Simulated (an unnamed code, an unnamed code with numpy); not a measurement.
# Rb2Te: band edges against volume, part 2 of 2

Wanted: the band edges of Rb2Te over a range of volumes. The cell was relaxed beforehand at this level; its volume lies 10.1 % under that of the starting entry.

unnamed code; DFT LDA, scalar-relativistic, plane waves, PAW.

So far, gap on the ground-state mesh (eV): step 2 (tighter thresholds) 1.81; step 3 (another volume, V/V0 1.06) 1.72; step 5 (effective masses, V/V0 1.06) 1.72; step 8 (curvature at the band edges, V/V0 1.03) 1.76.

**11. Effective masses, V/V0 0.97**

Input file input.yaml:

```yaml
crystal:
  lattice:
    - [0.0, 4.0903721905, 4.0903721905]
    - [4.0903721905, 0.0, 4.0903721905]
    - [4.0903721905, 4.0903721905, 0.0]
  atoms:
    - { symbol: Rb, position: [0.25, 0.25, 0.25] }
    - { symbol: Rb, position: [0.75, 0.75, 0.75] }
    - { symbol: Te, position: [0.0, 0.0, 0.0] }
kpoints:
  mp_grid: { grid: [6, 6, 6] }
hamiltonian:
  xc: lda
scf:
  occupations: { method: gaussian, width: 0.01 }
  n_extra_bands: 9
output:
  eigenvalues: true
  eigenstates:
    kpoints:
      - [0.0, 0.0, 0.0]
      - [0.0, 0.005208024, 0.005208024]
      - [0.005208024, 0.0, 0.005208024]
      - [0.005208024, 0.005208024, 0.0]
      - [0.003682629, 0.003682629, 0.007365258]
      - [-0.003682629, 0.003682629, 0.0]
      - [0.003682629, 0.007365258, 0.003682629]
      - [-0.003682629, 0.0, 0.003682629]
      [... 151 more points cut here ...]
checkpoint:
  read: start.run
  write: ck
  compress: false
  write_wavefunctions: false
  write_every: 100000
```

The run is started by

```
> dft run input.yaml --threads 4 --pin off --max-ram 8192MiB --backend cpu --events-out ev --progress --plain --runs-dir out
```

Elapsed: 5.8 s, on 4 threads of Arm Neoverse V1, shared host; peak memory 0.53 GiB.

At V/V0 = 0.97 the gap is 1.85 eV, from X to Γ, against 1.76 eV (X to Γ) at 1.03.

**12. Another volume, V/V0 0.94**

The cell differs from the one that the last finished run ended in (a 5.785 → 5.724 Å, b 5.785 → 5.724 Å, c 5.785 → 5.724 Å).

Input file input.yaml:

```yaml
crystal:
  lattice:
    - [0.0, 4.0477610481, 4.0477610481]
    - [4.0477610481, 0.0, 4.0477610481]
    - [4.0477610481, 4.0477610481, 0.0]
  atoms:
    - { symbol: Rb, position: [0.25, 0.25, 0.25] }
    - { symbol: Rb, position: [0.75, 0.75, 0.75] }
    - { symbol: Te, position: [0.0, 0.0, 0.0] }
kpoints:
  mp_grid: { grid: [6, 6, 6] }
hamiltonian:
  xc: lda
scf:
  occupations: { method: gaussian, width: 0.02 }
output:
  forces: true
  stress: true
  eigenvalues: true
```

Elapsed: 0.84 s, on 4 threads; peak memory 0.38 GiB; 2.7 s of CPU time.

The run ends at a pressure of 1.07 GPa.

**13. Band mesh and path, V/V0 0.94**

input.yaml, the sections that differ from step 12:

```yaml
kpoints:
  mp_grid: { grid: [6, 6, 6] }
  band_path:
    path:
      - [[0.0, 0.0, 0.0], [0.5, 0.0, 0.5], [0.625, 0.25, 0.625]]
      - [[0.375, 0.375, 0.75], [0.0, 0.0, 0.0], [0.5, 0.5, 0.5], [0.5, 0.25, 0.75], [0.5, 0.0, 0.5]]
    npoints: 8
scf:
  occupations: { method: gaussian, width: 0.01 }
  n_extra_bands: 9
output:
  eigenvalues: true
  boltztrap: { nscf_kmesh: [10, 10, 10] }
checkpoint:
  read: start.run
  write: ck
  compress: false
  write_wavefunctions: false
  write_every: 100000
# crystal, hamiltonian: as in step 12
```

The job ended after 3.1 s (4 threads; peak memory 0.39 GiB; 11 s of CPU time).

**14. Effective masses, V/V0 0.94**

input.yaml, the sections that differ from step 13:

```yaml
kpoints:
  mp_grid: { grid: [6, 6, 6] }
output:
  eigenvalues: true
  eigenstates:
    kpoints:
      - [0.0, 0.0, 0.0]
      - [0.0, 0.005153769, 0.005153769]
      - [0.005153769, 0.0, 0.005153769]
      - [0.005153769, 0.005153769, 0.0]
      - [0.003644265, 0.003644265, 0.007288531]
      - [-0.003644265, 0.003644265, 0.0]
      - [0.003644265, 0.007288531, 0.003644265]
      - [-0.003644265, 0.0, 0.003644265]
      [... 151 more points cut here ...]
# crystal, hamiltonian, scf, checkpoint: as in step 13
```

Elapsed: 5.7 s, on 4 threads; peak memory 0.52 GiB.

Principal masses from central differences at 0.008 and 0.03 1/Å; none where several bands meet, where no mass tensor could be fitted or where the gap at the point is too small for a parabola. Band extrema:

```tsv
band	point	k1	k2	k3	valleys in the zone	degeneracy	E - E_VBM (eV)	direct gap there (eV)	m1 (m_e)	m2 (m_e)	m3 (m_e)	DOS mass of one valley (m_e)	conductivity mass (m_e)	non-parabolicity (1/eV)
conduction	Γ	0	0	0	1	1	1.898	2.301	0.276	0.276	0.276	0.276	0.276	-
conduction	X	0	-0.5	-0.5	3	1	2.763	2.763	0.596	1.69	1.69	1.19	1.05	-
valence	X	0	-0.5	-0.5	3	2	0	2.763	-	-	-	-	-	-
```

At V/V0 = 0.94 the gap is 1.90 eV, from X to Γ, against 1.85 eV (X to Γ) at 0.97.

**15. Another volume, V/V0 0.9**

The cell differs from the one that the last finished run ended in (a 5.724 → 5.642 Å, b 5.724 → 5.642 Å, c 5.724 → 5.642 Å).

Input file input.yaml:

```yaml
crystal:
  lattice:
    - [0.0, 3.9895117832, 3.9895117832]
    - [3.9895117832, 0.0, 3.9895117832]
    - [3.9895117832, 3.9895117832, 0.0]
  atoms:
    - { symbol: Rb, position: [0.25, 0.25, 0.25] }
    - { symbol: Rb, position: [0.75, 0.75, 0.75] }
    - { symbol: Te, position: [0.0, 0.0, 0.0] }
kpoints:
  mp_grid: { grid: [6, 6, 6] }
hamiltonian:
  xc: lda
scf:
  occupations: { method: gaussian, width: 0.02 }
output:
  forces: true
  stress: true
  eigenvalues: true
```

The job ended after 0.83 s (4 threads; peak memory 0.38 GiB).

The run ends at a pressure of 2.02 GPa.

**16. Band mesh and path, V/V0 0.9**

input.yaml, the sections that differ from step 15:

```yaml
kpoints:
  mp_grid: { grid: [6, 6, 6] }
  band_path:
    path:
      - [[0.0, 0.0, 0.0], [0.5, 0.0, 0.5], [0.625, 0.25, 0.625]]
      - [[0.375, 0.375, 0.75], [0.0, 0.0, 0.0], [0.5, 0.5, 0.5], [0.5, 0.25, 0.75], [0.5, 0.0, 0.5]]
    npoints: 8
scf:
  occupations: { method: gaussian, width: 0.01 }
  n_extra_bands: 9
output:
  eigenvalues: true
  boltztrap: { nscf_kmesh: [10, 10, 10] }
checkpoint:
  read: start.run
  write: ck
  compress: false
  write_wavefunctions: false
  write_every: 100000
# crystal, hamiltonian: as in step 15
```

Run time: 3.1 s. Hardware: 4 threads; peak memory 0.38 GiB.

**17. Effective masses, V/V0 0.9**

input.yaml, the sections that differ from step 16:

```yaml
kpoints:
  mp_grid: { grid: [6, 6, 6] }
output:
  eigenvalues: true
  eigenstates:
    kpoints:
      - [0.0, 0.0, 0.0]
      - [0.0, 0.005079604, 0.005079604]
      - [0.005079604, 0.0, 0.005079604]
      - [0.005079604, 0.005079604, 0.0]
      - [0.003591823, 0.003591823, 0.007183645]
      - [-0.003591823, 0.003591823, 0.0]
      - [0.003591823, 0.007183645, 0.003591823]
      - [-0.003591823, 0.0, 0.003591823]
      [... 151 more points cut here ...]
# crystal, hamiltonian, scf, checkpoint: as in step 16
```

Run time: 5.4 s. Hardware: 4 threads; peak memory 0.5 GiB.

At V/V0 = 0.9 the gap is 1.96 eV, from X to Γ, against 1.90 eV (X to Γ) at 0.94.

**18. Another volume, V/V0 0.85**

The cell differs from the one that the last finished run ended in (a 5.642 → 5.536 Å, b 5.642 → 5.536 Å, c 5.642 → 5.536 Å).

Input file input.yaml:

```yaml
crystal:
  lattice:
    - [0.0, 3.9142199328, 3.9142199328]
    - [3.9142199328, 0.0, 3.9142199328]
    - [3.9142199328, 3.9142199328, 0.0]
  atoms:
    - { symbol: Rb, position: [0.25, 0.25, 0.25] }
    - { symbol: Rb, position: [0.75, 0.75, 0.75] }
    - { symbol: Te, position: [0.0, 0.0, 0.0] }
kpoints:
  mp_grid: { grid: [6, 6, 6] }
hamiltonian:
  xc: lda
scf:
  occupations: { method: gaussian, width: 0.02 }
output:
  forces: true
  stress: true
  eigenvalues: true
```

Elapsed: 0.82 s, on 4 threads; peak memory 0.38 GiB; 2.6 s of CPU time.

The run ends at a pressure of 3.54 GPa.

**19. Band mesh and path, V/V0 0.85**

input.yaml, the sections that differ from step 18:

```yaml
kpoints:
  mp_grid: { grid: [6, 6, 6] }
  band_path:
    path:
      - [[0.0, 0.0, 0.0], [0.5, 0.0, 0.5], [0.625, 0.25, 0.625]]
      - [[0.375, 0.375, 0.75], [0.0, 0.0, 0.0], [0.5, 0.5, 0.5], [0.5, 0.25, 0.75], [0.5, 0.0, 0.5]]
    npoints: 8
scf:
  occupations: { method: gaussian, width: 0.01 }
  n_extra_bands: 9
output:
  eigenvalues: true
  boltztrap: { nscf_kmesh: [10, 10, 10] }
checkpoint:
  read: start.run
  write: ck
  compress: false
  write_wavefunctions: false
  write_every: 100000
# crystal, hamiltonian: as in step 18
```

Elapsed: 2.9 s, on 4 threads; peak memory 0.38 GiB; 11 s of CPU time.

Electronic bands along the path, in eV, zero at the Fermi level of the run; v1 is the highest filled band, c1 the lowest empty one:

```tsv
point	v3	v2	v1	c1	c2	c3	c4
Γ	-1.59	-1.59	-1.59	1.02	3.03	3.03	5.92
halfway	-2.06	-1.30	-1.30	2.34	3.03	3.48	4.44
X	-2.23	-1.02	-1.02	1.64	2.99	4.18	5.52
halfway	-2.14	-1.10	-1.04	1.68	3.10	4.25	5.10
U	-1.92	-1.31	-1.09	1.81	3.36	4.45	4.53
jump to K	-1.92	-1.31	-1.09	1.81	3.36	4.45	4.53
halfway	-1.85	-1.41	-1.39	2.48	3.26	3.33	4.71
Γ	-1.59	-1.59	-1.59	1.02	3.03	3.03	5.92
halfway	-1.83	-1.44	-1.44	2.20	3.27	3.27	4.59
L	-1.84	-1.27	-1.27	3.07	3.34	3.67	3.67
halfway	-1.74	-1.47	-1.17	2.19	3.67	3.96	4.08
W	-1.65	-1.65	-1.03	1.79	3.73	3.73	4.57
halfway	-2.06	-1.21	-1.02	1.71	3.20	4.22	4.95
X	-2.23	-1.02	-1.02	1.64	2.99	4.18	5.52
```

On this path the gap is indirect, 2.04 eV, with the valence top at X and the conduction bottom at Γ. The least direct gap is 2.61 eV.

**20. Effective masses, V/V0 0.85**

input.yaml, the sections that differ from step 19:

```yaml
kpoints:
  mp_grid: { grid: [6, 6, 6] }
output:
  eigenvalues: true
  eigenstates:
    kpoints:
      - [0.0, 0.0, 0.0]
      - [0.0, 0.00498374, 0.00498374]
      - [0.00498374, 0.0, 0.00498374]
      - [0.00498374, 0.00498374, 0.0]
      - [0.003524036, 0.003524036, 0.007048072]
      - [-0.003524036, 0.003524036, 0.0]
      - [0.003524036, 0.007048072, 0.003524036]
      - [-0.003524036, 0.0, 0.003524036]
      [... 151 more points cut here ...]
# crystal, hamiltonian, scf, checkpoint: as in step 19
```

It took 5.3 s on 4 threads; peak memory 0.49 GiB.

At V/V0 = 0.85 the gap is 2.04 eV, from X to Γ, against 1.96 eV (X to Γ) at 0.9.

**21. The series**

This step: DFT LDA, scalar-relativistic, plane waves, PAW (unnamed code with numpy post-processing).

Series, by row:

```tsv
V/V0	pressure (GPa)	gap (eV)	VBM	CBM	electron conductivity mass (m_e)	hole conductivity mass (m_e)
1.06	-0.77	1.72	X	Γ	0.278	7.16
1.03	-0.42	1.763	X	Γ	0.277	6.18
0.97	0.49	1.852	X	Γ	0.277	4.65
0.94	1.07	1.898	X	Γ	0.276	4.06
0.9	2.02	1.96	X	Γ	0.276	3.41
0.85	3.54	2.038	X	Γ	0.274	2.77
```

The gap by pressure:

```tsv
pressure (GPa)	gap (eV)
-0.77	1.72
-0.42	1.76
0.49	1.85
1.07	1.90
2.02	1.96
3.54	2.04
```

**22. Outcome**

| Quantity | Value |
| --- | --- |
| V/V0, first and last | 1.06 and 0.85 |
| pressure (GPa), first and last | -0.77 and 3.54 |
| gap (eV), first and last | 1.72 and 2.038 |
| electron conductivity mass (m_e), first and last | 0.278 and 0.274 |
| hole conductivity mass (m_e), first and last | 7.16 and 2.77 |

**Reading.** A parabola through the 4 points from -0.8 to 1.1 GPa with the conduction minimum at Γ gives a gap of 1.81 eV and a slope of 101 meV/GPa at zero pressure. The gap opens with pressure over the whole range. A real crystal may change phase within this range. Semilocal functionals usually give gaps that are too small, and light masses that are too light along with them. Spin–orbit coupling is left out, which can shift and split bands of the heavier elements.

[Launcher and loader lines and one remark on files are left out of these logs.]

[Logs are printed without paths, hosts, clocks, repeated set-up lines and the standing remarks that a program may print on its own settings, such as how far it seeks lower states.]

[Hosts, paths, dates, database ids (printed as entryN), source tags and the programs' standing remarks are cut or masked in the printed files.]
